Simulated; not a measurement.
# Charge state 0 of Be_Ca in CaO (Fm-3m)

Wanted: the geometry of Be_Ca at charge 0 in CaO (Fm-3m), and the states that it brings. We take a cell of 54 host atoms with 1 Ca taken out and 1 Be put in.

Calculated with an electronic-structure code; plane-wave PAW DFT, r2SCAN; relaxation and single points of a defect supercell.

### 1. Starting point

The cell holds 54 atoms: 26 Ca, 27 O and 1 Be. Its edges and angles: a = 10.173 Å, b = 10.173 Å, c = 10.173 Å, α = 60.0°, β = 60.0°, γ = 60.0°. It derives from CaO (space group Fm-3m). Nearest the centre at fractional (0.667, 0.667, 0.333): Be51 at 0.00 Å, O32 at 2.40 Å, O28 at 2.40 Å, O44 at 2.40 Å, O34 at 2.40 Å, O46 at 2.40 Å, O50 at 2.40 Å, Ca45 at 3.39 Å.

Known beforehand: the electronic dielectric constant, 3.85, and the static one, 16.67, computed on the host (DFPT, PBEsol, on the r2SCAN cell), and a cell off the functional's own equilibrium shifts the ionic part.

The cell's shortest repeat is 10.2 Å.

### 2. Relaxation, r2SCAN

Each atom starts 0.05 Å or so off its site in a random direction: a symmetric start keeps its symmetry, and would miss off-centre moves and Jahn–Teller distortions. Forces are taken at one point at (¼, ¼, ¼).

The input, q0.relax/input.yaml:

```yaml
crystal:
  lattice:
    - [0.0, 7.19307716, 7.19307716]
    - [7.19307716, 0.0, 7.19307716]
    - [7.19307716, 7.19307716, 0.0]
  atoms:
    - { symbol: Ca, position: [0.0, 0.0, 0.0] }
    - { symbol: O, position: [0.16666667, 0.16666667, 0.16666667] }
    - { symbol: Ca, position: [0.0, 0.0, 0.33333333] }
    - { symbol: O, position: [0.16666667, 0.16666667, 0.5] }
    - { symbol: Ca, position: [0.0, 0.0, 0.66666667] }
    - { symbol: O, position: [0.16666667, 0.16666667, 0.83333333] }
    - { symbol: Ca, position: [0.0, 0.33333333, 0.0] }
    - { symbol: O, position: [0.16666667, 0.5, 0.16666667] }
    - { symbol: Ca, position: [0.0, 0.33333333, 0.33333333] }
    - { symbol: O, position: [0.16666667, 0.5, 0.5] }
    - { symbol: Ca, position: [0.0, 0.33333333, 0.66666667] }
    - { symbol: O, position: [0.16666667, 0.5, 0.83333333] }
    - { symbol: Ca, position: [0.0, 0.66666667, 0.0] }
    - { symbol: O, position: [0.16666667, 0.83333333, 0.16666667] }
    - { symbol: Ca, position: [0.0, 0.66666667, 0.33333333] }
    - { symbol: O, position: [0.16666667, 0.83333333, 0.5] }
    - { symbol: Ca, position: [0.0, 0.66666667, 0.66666667] }
    - { symbol: O, position: [0.16666667, 0.83333333, 0.83333333] }
    - { symbol: Ca, position: [0.33333333, 0.0, 0.0] }
    - { symbol: O, position: [0.5, 0.16666667, 0.16666667] }
    - { symbol: Ca, position: [0.33333333, 0.0, 0.33333333] }
    - { symbol: O, position: [0.5, 0.16666667, 0.5] }
    - { symbol: Ca, position: [0.33333333, 0.0, 0.66666667] }
    - { symbol: O, position: [0.5, 0.16666667, 0.83333333] }
    - { symbol: Ca, position: [0.33333333, 0.33333333, 0.0] }
    - { symbol: O, position: [0.5, 0.5, 0.16666667] }
    - { symbol: Ca, position: [0.33333333, 0.33333333, 0.33333333] }
    - { symbol: O, position: [0.5, 0.5, 0.5] }
    - { symbol: Ca, position: [0.33333333, 0.33333333, 0.66666667] }
    - { symbol: O, position: [0.5, 0.5, 0.83333333] }
    - { symbol: Ca, position: [0.33333333, 0.66666667, 0.0] }
    - { symbol: O, position: [0.5, 0.83333333, 0.16666667] }
    - { symbol: Ca, position: [0.33333333, 0.66666667, 0.33333333] }
    - { symbol: O, position: [0.5, 0.83333333, 0.5] }
    - { symbol: Ca, position: [0.33333333, 0.66666667, 0.66666667] }
    - { symbol: O, position: [0.5, 0.83333333, 0.83333333] }
    - { symbol: Ca, position: [0.66666667, 0.0, 0.0] }
    - { symbol: O, position: [0.83333333, 0.16666667, 0.16666667] }
    - { symbol: Ca, position: [0.66666667, 0.0, 0.33333333] }
    - { symbol: O, position: [0.83333333, 0.16666667, 0.5] }
    - { symbol: Ca, position: [0.66666667, 0.0, 0.66666667] }
    - { symbol: O, position: [0.83333333, 0.16666667, 0.83333333] }
    - { symbol: Ca, position: [0.66666667, 0.33333333, 0.0] }
    - { symbol: O, position: [0.83333333, 0.5, 0.16666667] }
    - { symbol: Ca, position: [0.66666667, 0.33333333, 0.33333333] }
    - { symbol: O, position: [0.83333333, 0.5, 0.5] }
    - { symbol: Ca, position: [0.66666667, 0.33333333, 0.66666667] }
    - { symbol: O, position: [0.83333333, 0.5, 0.83333333] }
    - { symbol: Ca, position: [0.66666667, 0.66666667, 0.0] }
    - { symbol: O, position: [0.83333333, 0.83333333, 0.16666667] }
    - { symbol: Be, position: [0.66666667, 0.66666667, 0.33333333] }
    - { symbol: O, position: [0.83333333, 0.83333333, 0.5] }
    - { symbol: Ca, position: [0.66666667, 0.66666667, 0.66666667] }
    - { symbol: O, position: [0.83333333, 0.83333333, 0.83333333] }
  host:
    repeats: [3, 3, 3]
    atoms:
      - { symbol: Ca, position: [0.0, 0.0, 0.0] }
      - { symbol: O, position: [0.5, 0.5, 0.5] }
basis:
  ecutwfc: 500
  xc_grid: 2
hamiltonian:
  xc: r2scan
  pseudopotentials: { kind: paw, paw: { folder: soft_1 } }
kpoints:
  mp_grid: { grid: [1, 1, 1], shift: [0.25, 0.25, 0.25] }
scf:
  occupations: { method: fixed }
  max_iter: 100
output:
  forces: true
  charged_corrections:
    epsilon: 3.85
    static_epsilon: 16.67
    defect_position: [0.666667, 0.666667, 0.333333]
relax:
  f_tol: 0.02
  max_steps: 80
  random_displacement: { amplitude: 0.05, seed: 2273 }
checkpoint:
  write: "../q0.relax.run"
  compress: false
  write_wavefunctions: true
  write_every: 100000
```

On the command line:

```bash
$ dft run input.yaml --threads 4 --pin off --max-ram 7536MiB --backend cpu --events-out ev --progress --plain --runs-dir out
```

Numbers of over 12 decimals in the logs are rounded to 6 here.

What it wrote:

```text
[... repeated set-up lines and file paths are left out, and long positions are rounded to six places ...]
Engine: dft, x86_64-unknown-linux-gnu
Pseudopotentials: kind: paw
Pseudopotential: Ca, paw, valence charge 10, recommended cutoff 500 eV (meta_gga), soft_1/Ca.paw
Pseudopotential: O, paw, valence charge 6, recommended cutoff 500 eV (meta_gga), soft_1/O.paw
Pseudopotential: Be, paw, valence charge 2, recommended cutoff 500 eV (meta_gga), soft_1/Be.paw
Functional definition: r2SCAN
  parameter k0 = 0.174
  parameter k1 = 0.065
  parameter a1 = 4.9479
  exchange = r2scan_x(k0 = k0, k1 = k1, a1 = a1)
  correlation = r2scan_c
Crystal: 54 atoms, lattice volume = 744.345 Å³
Basis set: ecut = 500 eV, 18883 PW (Γ), exchange–correlation on 150×150×150 points (8 copies of the dense FFT grid, shifted against one another)
Bands: 266, of which v1, the nominal top of the filled ones, is band 212 counted from 1 (211 counted from 0)
Symmetry: 1 space group operations
k-points: 1
Non-local potential: Ca, projectors of the file, l = 0: 3, l = 1: 2, l = 2: 2
Non-local potential: O, projectors of the file, l = 0: 2, l = 1: 2, l = 2: 1
Non-local potential: Be, projectors of the file, l = 0: 2, l = 1: 2, l = 2: 1
PAW form: soft (Blöchl's): semilocal exchange-correlation on the pseudo side does not see the compensation charge
PAW frozen core: Ca, regenerated for the run's functional (the file was generated under x = pbe(κ = 0.804, μ = 0.219515), c = pbe(β = 0.066725))
PAW frozen core: O, regenerated for the run's functional (the file was generated under x = pbe(κ = 0.804, μ = 0.219515), c = pbe(β = 0.066725))
PAW frozen core: Be, regenerated for the run's functional (the file was generated under x = pbe(κ = 0.804, μ = 0.219515), c = pbe(β = 0.066725))
PAW one-centre angular grid: Ca, 302 points (default); XC on 160 Gauss nodes
PAW one-centre angular grid: O, 302 points (default); XC on 160 Gauss nodes
PAW one-centre angular grid: Be, 302 points (default); XC on 224 Gauss nodes
Initial density: superposition of atomic densities (chi_scale 0.1, normalization cell, long waves kept (reshape's long-wave potential 0.21 eV rms))
Initial wavefunctions: pseudopotential atomic-orbital guess
Functional: x = r2scan, c = r2scan; τ floored in thin density (d = 2e-4 eV/Å³)
SCF iter   1: F=—  HF=-62914.077005 eV  |F-HF|=—  |Δ(HF+E_count)|=         —  Δρ=8.77e-2  dr2=6.11e1  dr2_τ=1.27e0  ethr=3.10e-3  ⟨swp⟩=5.0  Hψ=816  notcnv=0  defer=54
preconditioner: auto → Resta (q_TF=auto, 2.484 Å⁻¹)  ε∞=3.1  [insulator: Δε(μ)=2.983 eV  Ē_g=18.250 eV  n_scr=180 (ndim 8)  ℏωp=26.3 eV  f_vac=0.000  ε∞_Penn≈3.1]
SCF iter   2: F=—  HF=-62906.312524 eV  |F-HF|=—  |Δ(HF+E_count)|=    7.76e0  Δρ=3.74e-2  dr2=1.30e1  dr2_τ=1.64e0  ethr=3.10e-3  ⟨swp⟩=9.0  Hψ=1090  notcnv=0  defer=51
SCF iter   3: F=—  HF=-62905.379088 eV  |F-HF|=—  |Δ(HF+E_count)|=   9.33e-1  Δρ=1.80e-2  dr2=2.64e0  dr2_τ=2.09e-1  ethr=3.08e-3  ⟨swp⟩=2.0  Hψ=369  notcnv=0  defer=51
SCF iter   4: F=—  HF=-62906.093984 eV  |F-HF|=—  |Δ(HF+E_count)|=   7.15e-1  Δρ=8.10e-3  dr2=6.08e-1  dr2_τ=2.24e-2  ethr=6.24e-4  ⟨swp⟩=6.0  Hψ=317  notcnv=0  defer=50
SCF iter   5: F=—  HF=-62906.149797 eV  |F-HF|=—  |Δ(HF+E_count)|=   5.58e-2  Δρ=3.05e-3  dr2=7.19e-2  dr2_τ=5.83e-3  ethr=1.43e-4  ⟨swp⟩=5.0  Hψ=501  notcnv=0  defer=50
SCF iter   6: F=—  HF=-62906.142316 eV  |F-HF|=—  |Δ(HF+E_count)|=   7.48e-3  Δρ=5.72e-4  dr2=2.74e-3  dr2_τ=1.94e-4  ethr=1.70e-5  ⟨swp⟩=5.0  Hψ=329  notcnv=0  defer=52
SCF iter   7: F=—  HF=-62906.144732 eV  |F-HF|=—  |Δ(HF+E_count)|=   2.42e-3  Δρ=1.68e-4  dr2=1.53e-4  dr2_τ=2.33e-5  ethr=6.47e-7  ⟨swp⟩=3.0  Hψ=480  notcnv=0  defer=52
SCF iter   8: F=—  HF=-62906.144796 eV  |F-HF|=—  |Δ(HF+E_count)|=   6.39e-5  Δρ=9.19e-5  dr2=5.23e-5  dr2_τ=5.70e-6  ethr=3.62e-8  ⟨swp⟩=2.0  Hψ=398  notcnv=0  defer=52
SCF iter   9: F=-62906.144787 eV  HF=-62906.144789 eV  |F-HF|=1.21e-6  |Δ(HF+E_count)|=   7.63e-6  Δρ=2.31e-5  dr2=3.57e-6  dr2_τ=3.95e-7  ethr=2.36e-9  ⟨swp⟩=3.0  Hψ=807  notcnv=0
SCF 1 converged in 9 iterations: F = -62906.144787 eV  dr2 = 3.57e-6
  greatest PAW one-centre occupation: 0.995 electrons in one spin orbital (limit 2), on the Ca atom at site 44 (counted from 0), in its partial waves of l = 0
relax step   1: F+E_penalty+E_count = -62906.14478744 eV  Δ(F+E_penalty+E_count) = +0.000e0 eV  max|allowed force component| = 1.131e0 eV/Å  Δτ_max = 0.0000 Å  (9 SCF iters, dr2 threshold 1.00e-5 eV, accepted)
[... the SCF cycles and remarks between the steps are left out from here to the last step ...]
relax step   2: F+E_penalty+E_count = -62906.77350234 eV  Δ(F+E_penalty+E_count) = -6.287e-1 eV  max|allowed force component| = 7.858e-1 eV/Å  Δτ_max = 0.1988 Å  (6 SCF iters, dr2 threshold 8.00e-5 eV, accepted)
relax step   3: F+E_penalty+E_count = -62907.20463947 eV  Δ(F+E_penalty+E_count) = -4.311e-1 eV  max|allowed force component| = 4.563e-1 eV/Å  Δτ_max = 0.0543 Å  (6 SCF iters, dr2 threshold 3.86e-5 eV, accepted)
relax step   4: F+E_penalty+E_count = -62907.46550684 eV  Δ(F+E_penalty+E_count) = -2.609e-1 eV  max|allowed force component| = 7.411e-1 eV/Å  Δτ_max = 0.1629 Å  (6 SCF iters, dr2 threshold 7.02e-5 eV, accepted)
relax step   5: F+E_penalty+E_count = -62907.91532301 eV  Δ(F+E_penalty+E_count) = -4.498e-1 eV  max|allowed force component| = 1.035e0 eV/Å  Δτ_max = 0.1905 Å  (6 SCF iters, dr2 threshold 1.00e-4 eV, accepted)
relax step   6: F+E_penalty+E_count = -62908.44758417 eV  Δ(F+E_penalty+E_count) = -5.323e-1 eV  max|allowed force component| = 9.013e-1 eV/Å  Δτ_max = 0.1908 Å  (6 SCF iters, dr2 threshold 1.00e-4 eV, accepted)
relax step   7: F+E_penalty+E_count = -62908.78889365 eV  Δ(F+E_penalty+E_count) = -3.413e-1 eV  max|allowed force component| = 9.300e-1 eV/Å  Δτ_max = 0.1955 Å  (6 SCF iters, dr2 threshold 1.00e-4 eV, accepted)
relax step   8: F+E_penalty+E_count = -62909.05105410 eV  Δ(F+E_penalty+E_count) = -2.622e-1 eV  max|allowed force component| = 6.966e-1 eV/Å  Δτ_max = 0.2000 Å  (6 SCF iters, dr2 threshold 1.00e-4 eV, accepted)
relax step   9: F+E_penalty+E_count = -62909.31364642 eV  Δ(F+E_penalty+E_count) = -2.626e-1 eV  max|allowed force component| = 4.722e-2 eV/Å  Δτ_max = 0.1604 Å  (6 SCF iters, dr2 threshold 1.00e-4 eV, accepted)
relax step  10: F+E_penalty+E_count = -62909.31366008 eV  Δ(F+E_penalty+E_count) = -1.366e-5 eV  max|allowed force component| = 4.718e-2 eV/Å  Δτ_max = 0.0000 Å  (5 SCF iters, accepted)
SCF iter   1: F=—  HF=-62909.312415 eV  |F-HF|=—  |Δ(HF+E_count)|=         —  Δρ=3.26e-4  dr2=5.51e-4  dr2_τ=7.66e-3  ethr=2.07e-6  ⟨swp⟩=5.0  Hψ=625  notcnv=0  defer=52
SCF iter   2: F=—  HF=-62909.312938 eV  |F-HF|=—  |Δ(HF+E_count)|=   5.24e-4  Δρ=1.58e-4  dr2=1.35e-4  dr2_τ=1.53e-5  ethr=1.30e-7  ⟨swp⟩=2.0  Hψ=497  notcnv=0  defer=52
SCF iter   3: F=—  HF=-62909.312932 eV  |F-HF|=—  |Δ(HF+E_count)|=   5.98e-6  Δρ=7.55e-5  dr2=3.41e-5  dr2_τ=5.07e-6  ethr=3.19e-8  ⟨swp⟩=2.0  Hψ=405  notcnv=0  defer=47
SCF iter   4: F=—  HF=-62909.314376 eV  |F-HF|=—  |Δ(HF+E_count)|=   1.44e-3  Δρ=1.77e-5  dr2=2.06e-6  dr2_τ=2.89e-7  ethr=8.04e-9  ⟨swp⟩=2.0  Hψ=327  notcnv=0  defer=47
SCF iter   5: F=—  HF=-62909.314378 eV  |F-HF|=—  |Δ(HF+E_count)|=   1.16e-6  Δρ=5.58e-6  dr2=2.70e-7  dr2_τ=3.35e-8  ethr=4.86e-10  ⟨swp⟩=2.0  Hψ=405  notcnv=0  defer=47
SCF iter   6: F=-62909.314378 eV  HF=-62909.314378 eV  |F-HF|=1.78e-8  |Δ(HF+E_count)|=   6.12e-8  Δρ=2.90e-6  dr2=5.22e-8  dr2_τ=5.97e-9  ethr=2.36e-11  ⟨swp⟩=4.0  Hψ=775  notcnv=0
SCF 11 converged in 6 iterations: F = -62909.314378 eV  dr2 = 5.22e-8
relax step  11: F+E_penalty+E_count = -62909.31437769 eV  Δ(F+E_penalty+E_count) = -7.176e-4 eV  max|allowed force component| = 1.807e-2 eV/Å  Δτ_max = 0.0112 Å  (6 SCF iters, accepted)
NSCF: frozen V_eff on 1 k-points
the band table was solved once a step of the walk had ended and its energy, with any forces and stress, was formed, with the checks that follow a solve (1222 applications of the Hamiltonian). They found nothing against the state; [...]
iter 1 solved again at ethr=1.24e-11 eV; its pass at ethr=3.10e-3 eV (dr2=5.26e-8 eV) is discarded
SCF iter   1: F=—  HF=-62909.314378 eV  |F-HF|=—  |Δ(HF+E_count)|=         —  Δρ=2.90e-6  dr2=5.22e-8  dr2_τ=5.97e-9  ethr=1.24e-11  ⟨swp⟩=1.0  Hψ=738  notcnv=0
SCF iter   2: F=-62909.314378 eV  HF=-62909.314378 eV  |F-HF|=1.78e-9  |Δ(HF+E_count)|=  6.48e-10  Δρ=1.14e-6  dr2=1.10e-8  dr2_τ=1.37e-9  ethr=1.23e-11  ⟨swp⟩=4.0  Hψ=591  notcnv=0
SCF 12 converged in 2 iterations: F = -62909.314378 eV  dr2 = 1.10e-8
NSCF: frozen V_eff on 1 k-points
the band table was solved once a step of the walk had ended and its energy, with any forces and stress, was formed, with the checks that follow a solve (873 applications of the Hamiltonian). They found nothing against the state; [...]
SCF converged after 2 iterations
Free energy (F): -62909.314378 eV
Harris-Foulkes:  -62909.314378 eV  (|F-HF|=1.78e-9)
Internal energy: -62909.314378 eV  (E = F + TS)
E sigma→0 (E₀):  -62909.314378 eV
Fermi energy:    7.143192 eV
--- Per-component energies (eV) ---
  E_band       = -3037.891965
  E_kinetic    = 11284.026655
  E_local      = -24079.014714  (includes V_loc(G=0)·N_el)
  E_nonlocal   = 3729.295683
  E_hartree    = 8061.926026
  E_xc         = -5294.140620
  E_vxc        = -7535.242259  (∫ρ·V_xc dr)
  E_paw        = -27156.147587  (= ΣΔE_a)
  E_vpaw       = -3024.338177  (= ΣTr[D̂ρ^β])
  E_aug_tail   = 0.007248  (compensation charges beyond the density's cutoff)
  E_vtau       = 463.520619  (kinetic-family band-sum trace: ∫τ·v_τ [+ j·A + Jᵃ·Aᵃ] dr)
  E_ewald      = -29448.655327
  E_core_change = -6.611741  (= ΣΔE_core)
  E_smearing   = -0.000000  (= −TS)
  E_closure    = 0.000000  (closes the sum)
  Σ components = -62909.314378   (vs F -62909.314378, Δ=0.00e0)
--- Forces (eV/Å), atoms counted from 1 ---
  atom   1  Ca     0.00133131    -0.00276938     0.00039063
  atom   2  O      0.00569305    -0.00160922     0.00232222
  [... 25 atoms left out ...]
  atom  28  O      0.00807236    -0.01615648     0.00972263
  [... 3 atoms left out ...]
  atom  32  O      0.01240694     0.01719678    -0.01787565
  [... 1 atom left out ...]
  atom  34  O     -0.01010234    -0.01454875    -0.01487475
  atom  35  Ca     0.01218957     0.00573211     0.00387410
  [... 8 atoms left out ...]
  atom  44  O      0.00215862    -0.00383874    -0.00417649
  atom  45  Ca    -0.00814290     0.00418681     0.00281116
  atom  46  O     -0.00126654    -0.00202481     0.00139712
  [... 2 atoms left out ...]
  atom  49  Ca    -0.00475929     0.00618133     0.00324545
  atom  50  O      0.00132988     0.00254618    -0.00187269
  atom  51  Be    -0.00912591     0.00587738     0.01663735
  [... 3 atoms left out ...]
  max |Σ_I F_I| component: 1.51e-2 eV/Å
--- Band table (eV) ---
  k-point 0: bands = ["-32.1092", "-32.0816", "-32.0774", "-31.9070", [... 258 left out ...] "15.5430", "15.5512", "15.5763", "15.6023"]
--- Relaxed structure (11 steps of the walk, 11 accepted, 0 SCFs on fresh bases) ---
  F+E_penalty+E_count = -62909.31437769 eV   max|allowed force component| = 1.807e-2 eV/Å
  atoms:
    - { symbol: Ca, position: [0.004689, 0.000821, -0.002436] }
    - { symbol: O, position: [0.171614, 0.162283, 0.164891] }
    [... 25 atoms left out ...]
    - { symbol: O, position: [0.510492, 0.537255, 0.476776] }
    [... 3 atoms left out ...]
    - { symbol: O, position: [0.510470, 0.809865, 0.204109] }
    [... 1 atom left out ...]
    - { symbol: O, position: [0.510153, 0.809852, 0.476767] }
    - { symbol: Ca, position: [0.324266, 0.667221, 0.674917] }
    [... 8 atoms left out ...]
    - { symbol: O, position: [0.848841, 0.486535, 0.153462] }
    - { symbol: Ca, position: [0.671712, 0.340781, 0.327258] }
    - { symbol: O, position: [0.848867, 0.486652, 0.512000] }
    [... 2 atoms left out ...]
    - { symbol: Ca, position: [0.671735, 0.660343, 0.007644] }
    - { symbol: O, position: [0.848897, 0.845069, 0.153539] }
    - { symbol: Be, position: [0.548015, 0.706355, 0.373325] }
    [... 3 atoms left out ...]
```

It took 73 s on 4 threads of Intel Xeon Platinum 8559C (Emerald Rapids), shared host; peak memory 1.9 GiB; 4.5 min of CPU time.

The steps of the relaxation:

```csv
step,energy less that of the first step (eV),largest force component (eV/Å)
1,0.0000,1.1313
2,-0.6287,0.7858
3,-1.0599,0.4563
4,-1.3207,0.7411
5,-1.7705,1.0348
6,-2.3028,0.9013
7,-2.6441,0.9300
8,-2.9063,0.6966
9,-3.1689,0.0472
10,-3.1689,0.0472
11,-3.1696,0.0181
```

The atoms that moved most (Å, from the sites as typed, ahead of the random displacement, the mean shift of all atoms taken out):

```csv
atom,dx,dy,dz,length
Be51,0.569,-0.568,-0.568,0.984
O28,0.097,-0.094,0.343,0.369
O32,0.097,0.343,-0.094,0.368
O34,-0.340,-0.096,-0.096,0.366
O50,-0.014,0.016,0.196,0.197
O46,-0.014,0.196,0.016,0.197
O44,-0.196,0.015,0.015,0.197
O6,-0.059,0.059,0.059,0.103
```

The largest force component ends at 0.0181 eV/Å, within the tolerance of 0.02 eV/Å. The energy fell by 3.17 eV, counted from the randomly displaced start.

Neighbours of Be51 at the end:

```csv
atom,distance (Å)
O28,1.630
O32,1.631
O34,1.631
Ca35,2.730
Ca33,2.730
Ca21,2.730
O16,3.214
O46,3.267
O50,3.268
O44,3.268
```

[end of part 1 of 2]

[Logs are printed without paths, hosts, clocks, repeated set-up lines and the standing remarks that a program may print on its own settings, such as how far it seeks lower states.]

[Hosts, paths, dates, database ids (printed as entryN), source tags and the programs' standing remarks are cut or masked in the printed files.]

[A defect's name tells the site on which it was built; relaxed atoms can leave that site.]

[For some hosts the program warned that the k-mesh of the response run may be too coarse for force constants and the static dielectric constant; such warnings are not shown here.]
